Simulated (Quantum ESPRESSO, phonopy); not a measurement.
## LiH: zero-point energy against volume, fitted and tested on a withheld row

The database entry behind the starting cell differs from later determinations by our own check (the deuteride, about 0.2 % short), so it need not match the best structure at ambient conditions.

System: LiH, 1 Li and 1 H in the cell, space group Fm-3m. From the study “Grüneisen parameters and expansion of LiH (Fm-3m)”.

Method: DFT PBE+D3(BJ), scalar-relativistic, plane waves, GBRV ultrasoft pseudopotentials (Quantum ESPRESSO 7.5). Settings shared by all rows: cutoff 45 Ry. The supercell is 9.2 Å across at its narrowest and was not tested against a larger one: only its own wavevectors are exact, and acoustic branches between them, with the entropy at low temperature, can be off.

Results; the value marked ? is withheld:

```tsv
volume (Å³/atom)	zero-point energy (meV/atom)
7.1452	125.24
7.2911	122.84
7.4369	120.51
7.5827	118.26
7.7285	?
7.9108	113.39
```

Q: What zero-point energy should the row at volume = 7.7285 Å³/atom hold? Fit a suitable law to the other rows.

**Law.** The zero-point energy is half the sum of ħω, so with a mean Grüneisen parameter its logarithm is a straight line in u = ln(V/7.5827). In symbols, ln E_zp = c0 + c1 u, with zero-point energy in meV/atom.

**Fit.** Least squares on 5 rows: the means are -0.0151398 for u and 4.7873 for ln E_zp; the sums about the means are Sxx = 0.00609487 and Sxy = -0.00595374. So c1 = Sxy/Sxx = -0.97685 and c0 = 4.7873 − c1 × (-0.0151398) = 4.77251.

```tsv
volume (Å³/atom)	u	ln E_zp	computed	fit	computed − fit
7.1452	-0.059429	4.8302	125.24	125.282	-0.042
7.2911	-0.039215	4.8109	122.84	122.832	0.008
7.4369	-0.019415	4.7917	120.51	120.479	0.031
7.5827	0	4.7729	118.26	118.216	0.044
7.9108	0.04236	4.7308	113.39	113.424	-0.034
```

The slope gives a mean γ = −c1 = 0.977, weighted by frequency.

**Prediction.** At volume = 7.7285 Å³/atom, u = 0.019045, the fit gives ln E_zp = 4.7539, so the law predicts 116.037 meV/atom. The computed value is 116.06 meV/atom, 0.023 above the prediction (under 0.1 % of it). The row lies between fitted rows, so this is an interpolation.

Wall times in the study that this comes from, which may hold more runs than are used here (PBE+D3(BJ), LiH, cutoff 45 Ry), on shared hosts:

| program | run | atoms | k-mesh | supercell | hardware | runs | wall time |
| --- | --- | --- | --- | --- | --- | --- | --- |
| Quantum ESPRESSO's pw.x | SCF | 2 | 8×8×8 | – | 8 MPI ranks of Arm Neoverse V1 | 1 | 1.1 s |
| Quantum ESPRESSO's pw.x | cell relaxation | 2 | 10×10×10 | – | 8 MPI ranks of Arm Neoverse V1 | 1 | 3.4 s |
| Quantum ESPRESSO's pw.x | SCF | 2 | 12×12×12 | – | 8 MPI ranks of Arm Neoverse V1 | 6 | 1.2 to 1.3 s each |
| Quantum ESPRESSO's ph.x | phonons by linear response | 2 | 12×12×12 | – | 8 MPI ranks of Arm Neoverse V1 | 6 | 7.8 to 8 s each |
| Quantum ESPRESSO's pw.x | SCF | 128 in the unit cell | 2×2×2 | 4×4×4 | 4 MPI ranks of Arm Neoverse V1 | 7 | 13 to 17 min each |
| Quantum ESPRESSO's d3hess.x | Hessian of the dispersion term | 2 | 12×12×12 | – | 1 thread of Arm Neoverse V1 | 4 | 2.5 to 2.7 s each |

Each time is that of one step. Some steps read the files of earlier runs, which need not all be listed here.

[Logs are printed without paths, hosts, clocks, repeated set-up lines and the standing remarks that a program may print on its own settings, such as how far it seeks lower states.]

[Hosts, paths, dates, database ids (printed as entryN), source tags and the programs' standing remarks are cut or masked in the printed files.]

[A step with changed settings may run another functional than the one named; its input shows which.]
